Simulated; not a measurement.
# Collinear magnetic orders of GdIn, part 2 of 2

A self-consistent run ends on one state, which hangs on the start. Several orders of GdIn are therefore started and their energies compared.

Plane-wave spin-polarised DFT; first run at PBEsol with U = 6 eV on Gd f; each input names its own settings.

So far, largest site moment (μB): step 2 (start 1: ferro +) 7.22; step 3 (start 2: antiferro q=(1/2,1/2,1/2) +−) 7.17; step 4 (run 3 (antiferro q=(1/2,1/2,0) +−)) 7.26.

## (5) Run 4 (antiferro q=(0,1/2,0) +−)

Level of this step: PBEsol with U = 6 eV on Gd f; plane-wave spin-polarised DFT, collinear, default PAW files, self-consistent single point.

The density is converged from the given moments; the state reached depends on that start.

This order needs a doubled cell of 4 atoms.

This run holds the same structure in another cell (a 7.660 → 3.830 Å, b 5.416 → 7.660 Å, γ 45.0 → 90.0°).

input.yaml

```yaml
crystal:
  lattice:
    - [3.83, 0.0, 0.0]
    - [0.0, 7.66, 0.0]
    - [0.0, 0.0, 3.64]
  atoms:
    - { symbol: Gd, position: [0.0, 0.0, 0.0], spin: 7.0 }
    - { symbol: Gd, position: [0.0, 0.5, 0.0], spin: -7.0 }
    - { symbol: In, position: [0.5, 0.25, 0.5] }
    - { symbol: In, position: [0.5, 0.75, 0.5] }
magnetization:
  spin_polarized: true
kpoints:
  mp_grid: { grid: [10, 5, 12] }
hamiltonian:
  xc: pbesol
  hubbard:
    sites: [{ species: Gd, l: f, u_eff: 6.0 }]
    projectors: ortho-atomic
scf:
  occupations: { method: fermi_dirac, width: 0.1 }
  lower_state_search: "off"
checkpoint:
  write: ground.run
  compress: false
  write_wavefunctions: false
  write_every: 100000
```

Run with:

```console
> dft run input.yaml --threads 4 --pin off --max-ram 8192MiB --backend cpu --events-out ev --progress --plain --runs-dir out
```

Numbers of over 12 decimals in the logs are rounded to 6 here.

The program printed:

```text
[...]
Crystal: 4 atoms, lattice volume = 106.790 Å³
Basis set: ecut = 420 eV, 2077 PW (Γ)
Bands: 46, of which v1, the nominal top of the filled ones, is band 31 counted from 1 (30 counted from 0)
Symmetry: 8 space group operations
[...]
k-points: 126 of 600
[...]
Starting moments: Σ|m| = 14 μB on 2 of 4 sites
[...]
Per-site moments (μB) at R_I (Å): [(7.291442, 1.345967), (-7.291442, 1.345967), (6.782406314425539e-17, 1.345967), (-1.6169364269249134e-17, 1.345967)]
Free energy (F): -29508.602791 eV
[...]
Internal energy: -29508.536337 eV  (E = F + TS)
E sigma→0 (E₀):  -29508.569564 eV
Entropy (-TS):   -0.066454 eV (-16.614 meV/atom)
Fermi energy:    12.804675 eV
[...]
Occupation matrices written to <dir>
[key lines of the parts left out:]
SCF converged after 12 iterations
Magnetization: 0.0000 μB (31.0000 up, 31.0000 down)
```

Elapsed: 18 s, on 4 threads of Arm Neoverse V1, shared host; peak memory 1.2 GiB; 70 s of CPU time.

The run ends antiferromagnetic, with moments up to 7.29 μB, 13.5 meV an atom below the first run in free energy.

## (6) Start 5: antiferro q=(0,0,1/2) +−

The cell is doubled to 4 atoms to hold this order.

This run holds the same structure in another cell (b 7.660 → 3.830 Å, c 3.640 → 7.280 Å).

input.yaml, the sections that differ from step 5:

```yaml
crystal:
  lattice:
    - [3.83, 0.0, 0.0]
    - [0.0, 3.83, 0.0]
    - [0.0, 0.0, 7.28]
  atoms:
    - { symbol: Gd, position: [0.0, 0.0, 0.0], spin: 7.0 }
    - { symbol: Gd, position: [0.0, 0.0, 0.5], spin: -7.0 }
    - { symbol: In, position: [0.5, 0.5, 0.25] }
    - { symbol: In, position: [0.5, 0.5, 0.75] }
kpoints:
  mp_grid: { grid: [10, 10, 6] }
# magnetization, hamiltonian, scf, checkpoint: as in step 5
```

The program printed:

```text
[...]
Crystal: 4 atoms, lattice volume = 106.790 Å³
Basis set: ecut = 420 eV, 2089 PW (Γ)
Bands: 46, of which v1, the nominal top of the filled ones, is band 31 counted from 1 (30 counted from 0)
Symmetry: 16 space group operations
[...]
k-points: 84 of 600
[...]
Starting moments: Σ|m| = 14 μB on 2 of 4 sites
[...]
Per-site moments (μB) at R_I (Å): [(7.263105, 1.345967), (-7.263105, 1.345967), (7.223448562705338e-16, 1.345967), (-7.303345493450339e-16, 1.345967)]
Free energy (F): -29508.583871 eV
[...]
Internal energy: -29508.513856 eV  (E = F + TS)
E sigma→0 (E₀):  -29508.548863 eV
Entropy (-TS):   -0.070015 eV (-17.504 meV/atom)
Fermi energy:    12.795041 eV
[...]
Occupation matrices written to <dir>
[key lines of the parts left out:]
SCF converged after 12 iterations
Magnetization: 0.0000 μB (31.0000 up, 31.0000 down)
```

It took 11 s on 4 threads; peak memory 0.93 GiB.

The run ends antiferromagnetic, with moments up to 7.26 μB, 8.78 meV an atom below the first run in free energy.

## (7) Ranking

Lowest of the starts tried; no proof of the ground state. Ranking, by row:

```csv
typed order,final state,order kept,energy over the lowest (meV an atom),energy (meV a magnetic atom),largest moment (μB),net moment (μB a cell),atoms
"antiferro q=(0,1/2,0) +-",antiferromagnetic,yes,0,0,7.291,0,4
"antiferro q=(0,0,1/2) +-",antiferromagnetic,yes,4.73,9.46,7.263,0,4
"antiferro q=(1/2,1/2,0) +-",antiferromagnetic,yes,7.702,15.4,7.259,0,4
ferro +,ferromagnetic,yes,13.51,27.02,7.223,7.37,2
"antiferro q=(1/2,1/2,1/2) +-",antiferromagnetic,yes,19.29,38.57,7.166,0,4
```

## (8) Do the couplings give these energies?

Couplings from a run on the lowest state (constrained moments), for some of the shells:

```csv
pair,distance (Å),mean J (meV),range within the shell (meV)
Gd–Gd,3.64,3.98,0
Gd–Gd,3.83,1.55,0.22
Gd–Gd,5.28,-1.17,0.10
Gd–Gd,5.42,-0.953,0
Gd–Gd,6.53,-0.841,0
Gd–Gd,7.28,0.556,0
Gd–Gd,7.66,0.144,0.22
Gd–Gd,8.23,-0.181,0.0092
```

With E = −Σ J e·e over ordered pairs, summed pair by pair out to 11.49 Å, the orders cost (meV a magnetic atom):

```csv
typed order,self-consistent,from the couplings
"antiferro q=(0,1/2,0) +-",0.0,0.0
"antiferro q=(0,0,1/2) +-",9.5,9.3
"antiferro q=(1/2,1/2,0) +-",15.4,16.2
ferro +,27.0,26.6
"antiferro q=(1/2,1/2,1/2) +-",38.6,35.0
```

## (9) Results

```json
{
  "lowest state found": "antiferromagnetic (typed antiferro q=(0,1/2,0) +−)",
  "largest site moment in that state": "7.29 μB",
  "net moment a cell in that state": "0 μB",
  "next state": "antiferromagnetic, 9.46 meV a magnetic atom higher"
}
```

**Reading.** Of the runs that finished, the antiferromagnetic state from the start «antiferro q=(0,1/2,0) +−» lies lowest, with moments up to 7.29 μB, 9.5 meV a magnetic atom below the next, another antiferromagnetic state. The moments on Gd change by no more than 2 % between the orders, so they keep their size. The couplings rank the orders as the self-consistent runs do; the largest miss is 3.62 meV, on an order at 38.6 meV.

**Limits.** The k meshes of the cells are not all equivalent, which blurs small differences. Only free energies at a smearing of 0.1 eV are compared; with states at the Fermi level the differences shift at zero width. Only the starts of this study were tried, which is no proof of the ground state: further patterns and wavevectors are not in the ranking. The cell is a database entry; whether it is the phase that this substance takes at low temperature was not checked, so the results belong to this structure alone. The program's own search for lower states was off in the run that this rests on. The 4f shell is half filled, so it carries no orbital moment to first order.

[Logs and program files are shortened in this print: banners, set-up blocks, solver, clock and traceback lines can be left out without a mark of their own.]

[Logs are printed without paths, hosts, clocks, repeated set-up lines and the standing remarks that a program may print on its own settings, such as how far it seeks lower states.]

[Hosts, paths, dates, database ids (printed as entryN), source tags and the programs' standing remarks are cut or masked in the printed files.]

[Where a cell is said to come from a database of computed structures, the database is the Materials Project.]
